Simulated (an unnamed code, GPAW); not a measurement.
# Optical response of SrHg2N2 (model structure)

Aim: the dielectric function of SrHg2N2 (model structure), and the optical constants that follow from it. The structure is a model built here, which may or may not match a known phase. It was built so: All Cd replaced by Hg and P replaced by N in the P-3m1 structure of SrCd2P2. The cell is first relaxed with the unnamed code.

Main program and level: GPAW 26.7.0; DFT, PBE, plane-wave PAW (GPAW data sets), scalar-relativistic, RPA, optical limit.

Report form: the programs' logs are mostly left out.

### Step 1. The structure

The structure is trigonal, space group P-3m1 (No. 164). Conventional cell: a = 3.819 Å, b = 3.819 Å, c = 6.405 Å, α = 90.00°, β = 90.00°, γ = 120.00°. Nearest to Hg lie 4 N at 2.32 to 2.44 Å. Sr has 6 N at 2.74 Å nearest. Nearest to N lie 4 Hg at 2.32 to 2.44 Å and 3 Sr at 2.74 Å. All Cd replaced by Hg and P replaced by N in the P-3m1 structure of SrCd2P2. Farther neighbours and most contacts between anions are not listed.

### Step 2. Relaxation

The structure was built or cut out here, so it is relaxed before any spectrum is computed.

This step: DFT, PBE, plane-wave PAW, default files, scalar-relativistic, relaxation (unnamed code).

input.yaml

```yaml
crystal:
  lattice:
    - [3.8191165968, 0.0, 0.0]
    - [-1.9095582984, 3.3074519928, 0.0]
    - [0.0, 0.0, 6.40519757]
  atoms:
    - { symbol: Hg, position: [0.6666666667, 0.3333333333, 0.36512872] }
    - { symbol: Hg, position: [0.3333333333, 0.6666666667, 0.63487128] }
    - { symbol: Sr, position: [0.0, 0.0, 0.0] }
    - { symbol: "N", position: [0.3333333333, 0.6666666667, 0.25432521] }
    - { symbol: "N", position: [0.6666666667, 0.3333333333, 0.74567479] }
kpoints:
  mp_grid: { grid: [7, 7, 4] }
scf:
  occupations: { method: fermi_dirac, width: 0.05 }
hamiltonian:
  xc: pbe
output:
  forces: true
  stress: true
relax:
  f_tol: 0.02
  max_steps: 50
  cell: {}
```

The run is started by

```bash
> dft run input.yaml --threads 1 --pin off --max-ram 4096MiB --backend cpu --events-out ev --progress --plain --runs-dir out
```

Elapsed: 35 s, on 1 thread of Arm Neoverse V2, shared host; peak memory 0.39 GiB.

The steps of the relaxation:

```
step  energy less that of the first step (eV)  largest force component (eV/Å)  pressure (GPa)  volume (Å³)
   1                                   0.0000                          1.3644           13.06        80.91
   2                                  -0.4876                          0.1890           -2.39        91.74
   3                                  -0.5591                          0.0780           -0.55        89.44
   4                                  -0.5748                          0.1235           -1.50        90.51
   5                                  -0.5855                          0.1031            0.00        88.80
   6                                  -0.5881                          0.0191            0.03        88.92
   7                                  -0.5881                          0.0043            0.01        88.98
  8*                                  -0.6091                          0.0053            0.30        88.98
   9                                  -0.6093                          0.0015            0.04        89.33
  10                                  -0.6093                          0.0002            0.00        89.38
 11*                                  -0.6099                          0.0003            0.00        89.38
```

Relaxation steps marked * repeat the geometry before them on a plane-wave basis chosen anew for their cell, so energy and pressure can jump there.

The run keeps the 12 symmetry operations that it works with, so distortions that break them were not tested.

```
conventional cell, symmetrised  before  after   change
                         a (Å)   3.819  3.871   +1.4 %
                         b (Å)   3.819  3.871   +1.4 %
                         c (Å)   6.405  6.888   +7.5 %
              volume (Å³/atom)   16.18  17.88  +10.5 %
```

The atoms that moved most (Å, as changes of fractional coordinates times the final cell):

```
atom     dx     dy      dz  length
  N5  0.000  0.000   0.193   0.193
  N4  0.000  0.000  -0.193   0.193
 Hg1  0.000  0.000  -0.132   0.132
 Hg2  0.000  0.000   0.132   0.132
```

The relaxed structure:

```
Hg Sr N
1.0
     3.87080    0.00000    0.00000
    -1.93540    3.35221    0.00000
     0.00000    0.00000    6.88830
Hg Sr N
2 1 2
Direct
  0.66667 0.33333 0.34591
  0.33333 0.66667 0.65409
  0.00000 0.00000 0.00000
  0.33333 0.66667 0.22630
  0.66667 0.33333 0.77370
```

The relaxation ends with a largest force component of 3.4e-4 eV/Å and a pressure of 0.00 GPa.

### Step 3. Ground state

First the ground state: is it a metal or has it a gap?

This step: DFT, PBE, plane-wave PAW (GPAW data sets), scalar-relativistic, ground state (GPAW 26.7.0).

gs.py

```python
from ase import Atoms
from ase.dft.bandgap import bandgap
from gpaw import GPAW, PW, FermiDirac

atoms = Atoms(['Hg', 'Hg', 'Sr', 'N', 'N'],
              cell=[[3.870803437805, 0.000000000000, 0.000000000000],
                    [-1.935401718903, 3.352214110196, 0.000000000000],
                    [0.000000000000, 0.000000000000, 6.888302834700]],
              scaled_positions=[[0.666666666667, 0.333333333333, 0.345913142800],
                                [0.333333333333, 0.666666666667, 0.654086857200],
                                [0.000000000000, 0.000000000000, 0.000000000000],
                                [0.333333333333, 0.666666666667, 0.226298325900],
                                [0.666666666667, 0.333333333333, 0.773701674100]],
              pbc=[True, True, True])
atoms.calc = GPAW(mode=PW(500), xc='PBE', kpts={'size': (7, 7, 4), 'gamma': True},
                  occupations=FermiDirac(0.05), maxiter=150, txt='gs.txt')
print('energy (eV)', atoms.get_potential_energy())
print('Fermi level (eV)', atoms.calc.get_fermi_level())
print('valence electrons', atoms.calc.get_number_of_electrons())
print('gap (eV)', bandgap(atoms.calc, output=None)[0])
print('direct gap (eV)', bandgap(atoms.calc, direct=True, output=None)[0])
atoms.calc.write('gs.gpw')
```

The run is started by

```bash
> OMP_NUM_THREADS=1 python gs.py
```

Read-outs, printed or worked out from the files:

| Quantity | Value |
| --- | --- |
| energy | -17.26 eV |
| Fermi energy | 6.715 eV |
| electrons | 56 |

There are states at the Fermi level within the smearing, so the occupations stay smeared and the carriers get a Drude term.

### Step 4. Bands for the response

The response needs many more empty bands than the density does.

This step: DFT, PBE, plane-wave PAW (GPAW data sets), scalar-relativistic, bands at fixed density (GPAW 26.7.0).

nscf.py

```python
from ase.dft.bandgap import bandgap
from gpaw import GPAW, FermiDirac

calc = GPAW('gs.gpw').fixed_density(kpts={'size': (9, 9, 5), 'gamma': True}, nbands=65, convergence={'bands': 59},
                                    occupations=FermiDirac(0.05), txt='nscf.txt')
print('gap (eV)', bandgap(calc, output=None)[0])
print('direct gap (eV)', bandgap(calc, direct=True, output=None)[0])
print('top band over the Fermi level (eV)', min(calc.get_eigenvalues(kpt=k)[58] for k in range(len(calc.get_ibz_k_points()))) - calc.get_fermi_level())
calc.write('full.gpw', mode='all')
```

The run is started by

```bash
> OMP_NUM_THREADS=1 python nscf.py
```

### Step 5. Dielectric function, RPA

Local fields let the induced charge screen the field inside the cell, which as a rule lowers ε, most along directions where the density is uneven.

This step: DFT, PBE, plane-wave PAW (GPAW data sets), scalar-relativistic, RPA, optical limit (GPAW 26.7.0).

df.py

```python
from gpaw.response.df import DielectricFunction

df = DielectricFunction('full.gpw', frequencies={'type': 'nonlinear', 'domega0': 0.03, 'omega2': 8},
                        ecut=60,
                        eta=0.2,
                        nbands=59,
                        rate=0.1,
                        txt='df.txt')
for direction in ['x', 'z']:
    df.get_dielectric_function(xc='RPA', direction=direction, filename=f'df_{direction}.csv')
```

The run is started by

```bash
> OMP_NUM_THREADS=1 python df.py
```

Some rows of df_x.csv (energy; Re and Im without local fields; Re and Im with them):

```text
0.000000, 47.622346, 0.000000, 46.607573, 0.000000
0.555532, 14.196527, 10.842510, 13.329807, 10.564806
1.143969, 10.650774, 8.513407, 9.935777, 8.099647
1.768324, 6.754628, 8.624055, 6.444609, 7.968532
2.431988, 5.798637, 7.046650, 5.567091, 6.705241
3.138794, 5.283648, 4.339366, 4.696494, 4.244022
3.893091, 6.056077, 7.657642, 5.604840, 6.997889
4.699832, 2.464371, 9.389119, 2.622104, 8.971084
5.564682, -0.433987, 6.160573, -0.686489, 5.979805
6.494155, 0.463483, 4.410927, 0.217913, 3.973836
7.495775, -0.178324, 4.130650, -0.281408, 3.546324
8.578281, -0.687296, 3.317966, -0.323167, 2.950658
9.751884, -0.705930, 2.277964, -0.435981, 2.398246
11.028587, -0.062719, 1.928893, 0.005587, 1.906299
12.422601, -0.452523, 1.204250, -0.465620, 1.251984
13.950874, 0.057715, 0.861516, 0.016748, 0.864066
15.633783, 0.473972, 0.651604, 0.342671, 0.598136
17.496047, 0.691683, 0.753149, 0.594147, 0.637303
19.567954, 1.000852, 0.998071, 0.783354, 0.724820
```

The Im ε has structure finer than the step of the table below, so its rows give means over 1 eV, whole bins alone (the curve runs from 0.305 to 21.9 eV). Peaks (eV: height): E ∥ x 0.5: 11.4, 1.4: 9.77, 4.7: 9.00; E ∥ z 0.8: 9.05, 1.9: 8.55, 5.0: 6.65, 7.3: 5.11.

Sum at mesh points, not converged in k. The Im ε by photon energy; means over each step:

```
photon energy (eV)  E ∥ x  E ∥ z
                 1   9.20   7.76
                 2   7.57   7.52
                 3   5.52   4.87
                 4   7.29   4.26
                 5   7.99   6.21
                 6   4.76   4.65
                 7   4.05   4.72
                 8   3.37   4.08
                 9   2.79   2.67
                10   2.18   2.27
                11   1.89   1.93
                12   1.60   1.67
                13   1.04   1.26
                14  0.838  0.931
                15  0.682  0.850
                16  0.589  0.765
                17  0.632  0.758
                18  0.601  0.782
                19  0.662  0.704
                20  0.743  0.716
                21  0.805  0.705
```

Values under 1 per cm are given as 1; sum at mesh points, not converged in k. Absorption coefficient against photon energy:

```
photon energy (eV)  E ∥ x (1/cm)  E ∥ z (1/cm)
             0.492         68864         48945
             1.010         1.3e5         1.3e5
             1.486         2.3e5         1.7e5
             1.985         2.8e5         3.1e5
             2.508         3.3e5         3.3e5
             3.018         3.2e5         3.3e5
             3.510         3.6e5         3.1e5
             3.980         5.4e5         3.5e5
             4.516         7.8e5         5.1e5
             4.981         9.8e5         7.3e5
             5.515         1.0e6         8.4e5
             6.021         9.4e5         8.1e5
             6.494         9.0e5         7.8e5
             6.985         1.0e6         9.2e5
             7.496         1.1e6         1.2e6
             8.026         1.1e6         1.2e6
             8.516         1.1e6         1.2e6
             9.023         1.1e6         1.1e6
             9.483         1.2e6         1.0e6
            10.026         1.2e6         1.1e6
            10.519         1.1e6         1.2e6
            11.029         1.1e6         1.1e6
            11.479         1.2e6         1.1e6
            12.023         1.2e6         1.1e6
            12.504         1.2e6         1.1e6
            13.000         1.0e6         1.1e6
            13.512         9.7e5         9.6e5
            14.040         9.1e5         8.5e5
            14.493         8.1e5         8.7e5
            14.960         7.4e5         8.1e5
            15.536         6.8e5         7.8e5
            16.031         6.0e5         7.4e5
            16.541         6.2e5         7.4e5
            16.959         6.3e5         7.3e5
            17.496         6.6e5         7.8e5
            18.049         6.1e5         8.3e5
            18.504         6.2e5         7.6e5
            18.969         6.5e5         7.3e5
            19.447         7.4e5         7.8e5
            20.061         7.8e5         7.8e5
            20.438         8.2e5         7.9e5
            20.953         8.8e5         7.7e5
            21.482         9.4e5         8.2e5
```

The Im ε, E ∥ x has structure finer than the step of the table below, so its rows give means over 0.5 eV, whole bins alone (the curve runs from 0.305 to 21.9 eV). Peaks (eV: height): without local fields 0.46: 11.6, 1.42: 10.3, 4.70: 9.39; with local fields 0.46: 11.4, 1.42: 9.77, 4.75: 9.00.

Sum at mesh points, not converged in k. The Im ε, E ∥ x by photon energy; means over each step:

```
photon energy (eV)  without local fields  with local fields
               1.0                  9.17               8.76
               1.5                  9.62               9.03
               2.0                  7.88               7.43
               2.5                  7.22               6.93
               3.0                  5.11               5.07
               3.5                  5.90               5.46
               4.0                  8.07               7.34
               4.5                  9.17               8.60
               5.0                  8.42               8.20
               5.5                  6.34               6.20
               6.0                  4.99               4.65
               6.5                  4.50               4.06
               7.0                  4.71               4.17
               7.5                  4.22               3.60
               8.0                  4.09               3.45
               8.5                  3.42               3.04
               9.0                  3.05               2.78
               9.5                  2.53               2.58
              10.0                  2.08               2.19
              10.5                  1.78               1.82
              11.0                  1.91               1.89
              11.5                  1.93               1.95
              12.0                  1.56               1.60
              12.5                  1.17               1.21
              13.0                  1.04               1.04
              13.5                 0.948              0.941
              14.0                 0.844              0.846
              14.5                 0.734              0.731
              15.0                 0.691              0.683
              15.5                 0.665              0.625
              16.0                 0.647              0.576
              16.5                 0.711              0.608
              17.0                 0.755              0.633
              17.5                 0.752              0.632
              18.0                 0.711              0.593
              18.5                 0.723              0.608
              19.0                 0.838              0.657
              19.5                 0.981              0.721
              20.0                  1.10              0.742
              20.5                  1.17              0.777
              21.0                  1.18              0.805
              21.5                  1.25              0.831
```

Sum at mesh points, not converged in k. The reflectivity at normal incidence by photon energy; read off at these points:

```
photon energy (eV)  E ∥ x (%)  E ∥ z (%)
              0.43       42.2       38.3
              0.50       40.9       38.0
              1.00       35.6       33.8
              1.50       35.4       31.8
              2.00       30.8       32.5
              2.50       29.6       26.7
              3.00       23.1       22.6
              3.50       26.5       19.3
              4.00       30.3       21.6
              4.50       34.1       25.2
              5.00       37.1       29.2
              5.27       37.4       29.3
              5.50       36.6       28.8
              6.00       30.7       24.9
              6.50       26.4       22.1
              7.00       28.0       24.7
              7.38       28.8       28.6
              7.50       28.0       29.4
              7.85       25.8       31.1
              8.00       26.8       30.8
              8.50       27.0       28.5
              9.00       25.2       27.8
              9.50       26.7       22.3
             10.00       27.2       20.2
             10.50       23.0       22.6
             11.00       19.5       21.6
             11.50       23.8       19.6
             12.00       25.3       19.1
             12.34       27.9       20.9
             12.50       27.2       20.7
             13.00       21.2       21.9
             13.50       19.0       17.2
             14.00       16.7       12.1
             14.50       13.6       11.5
             15.00       10.4       9.49
             15.50       8.87       8.34
             16.00       5.92       6.86
             16.50       4.77       5.89
             17.00       4.41       5.18
             17.50       4.44       5.16
             18.00       3.51       6.11
             18.50       3.06       4.93
             19.00       2.94       4.07
             19.50       3.57       4.27
             20.00       3.65       4.05
             20.50       3.94       3.86
             21.00       4.26       3.38
             21.50       4.61       3.45
```

Sum at mesh points, not converged in k. Table of loss function −Im 1/ε at q → 0 by energy loss; read off at these points:

```
energy loss (eV)   E ∥ x   E ∥ z
            0.50  0.0334  0.0285
            1.00  0.0491  0.0574
            1.50  0.0644  0.0573
            2.00  0.0850  0.0879
            2.50  0.0881   0.123
            3.00   0.128   0.140
            3.50  0.0782   0.137
            4.00  0.0876   0.105
            4.50  0.0976   0.104
            5.00   0.121   0.123
            5.50   0.159   0.163
            6.00   0.216   0.208
            6.50   0.251   0.206
            7.00   0.236   0.190
            7.50   0.281   0.200
            8.00   0.286   0.244
            8.50   0.328   0.306
            9.00   0.356   0.367
            9.50   0.376   0.452
           10.00   0.430   0.426
           10.50   0.544   0.421
           11.00   0.528   0.543
           11.50   0.495   0.563
           12.00   0.588   0.594
           12.50   0.753   0.667
           13.00   0.939   0.762
           13.50    1.06    1.02
           13.86    1.14    1.09
           14.00    1.17    1.05
           14.50    1.33    1.02
           14.77    1.33    1.05
           15.00    1.28    1.02
           15.50    1.28    1.01
           16.00    1.08   0.961
           16.50   0.909   0.872
           17.00   0.843   0.823
           17.50   0.839   0.754
           18.00   0.754   0.853
           18.50   0.664   0.829
           19.00   0.602   0.733
           19.50   0.633   0.721
           20.00   0.626   0.719
           20.50   0.632   0.687
           21.00   0.649   0.643
           21.50   0.668   0.600
```

At chosen wavelengths:

```
wavelength (nm)   n x    k x  R (%) x  1/α x   n z    k z  R (%) z  1/α z
            633  2.77  1.376     31.2  37 nm  2.79  1.513     33.0  33 nm
            532  2.66  1.265     29.0  33 nm  2.41  1.395     29.0  30 nm
            450  2.41  1.393     28.9  26 nm  2.23  1.232     25.3  29 nm
            405  2.27  0.985     22.1  33 nm  2.15  1.070     22.3  30 nm
            308  2.70  1.358     30.5  18 nm  2.35  0.891     21.8  27 nm
            248  2.11  1.933     37.1  10 nm  2.29  1.454     29.2  14 nm
            193  1.43  1.396     27.2  11 nm  1.74  1.185     21.9  13 nm
```

In reflection the computed colour is grey: x = 0.326, y = 0.340, luminous reflectivity 30 %.

### Step 6. Summary of results

In words: At this level (PBE, RPA) SrHg2N2 is a metal. The mesh is too coarse to trust the carriers' weight, the reflectivity or the colour to better than tens of per cent. The cell grew by 10.5 % in volume. In reflection the computed colour is grey: x = 0.326, y = 0.340, luminous reflectivity 30 %. The carriers' damping of 0.1 eV is typed, not computed; it shapes the response at the lowest energies. Spin-orbit coupling is left out although heavy atoms are present. The cell grew by 10 % in the relaxation, which can come from the guessed start or, where layers or molecules are weakly bound, from the missing dispersion term; a larger cell lowers ε. In this version of GPAW the matrix elements of the optical limit are incomplete, which can lower ε − 1 by up to a tenth where first-row anions or d states rule, and shift it by more in d metals. GPAW's carrier term has the form −ωp²/(ω + i·rate)², which damps like twice the rate and fails at low energy, so the curves leave the lowest energies out. The sum runs over mesh points 0.21 Å⁻¹ apart with no interpolation, so peaks are partly noise of the mesh, and the Drude plasma energy, a sum over the Fermi surface, isn't converged.

[Machine, clock and banner lines and Python warnings are left out of the logs.]

[Logs are printed without paths, hosts, clocks, repeated set-up lines and the standing remarks that a program may print on its own settings, such as how far it seeks lower states.]

[Hosts, paths, dates, database ids (printed as entryN), source tags and the programs' standing remarks are cut or masked in the printed files.]
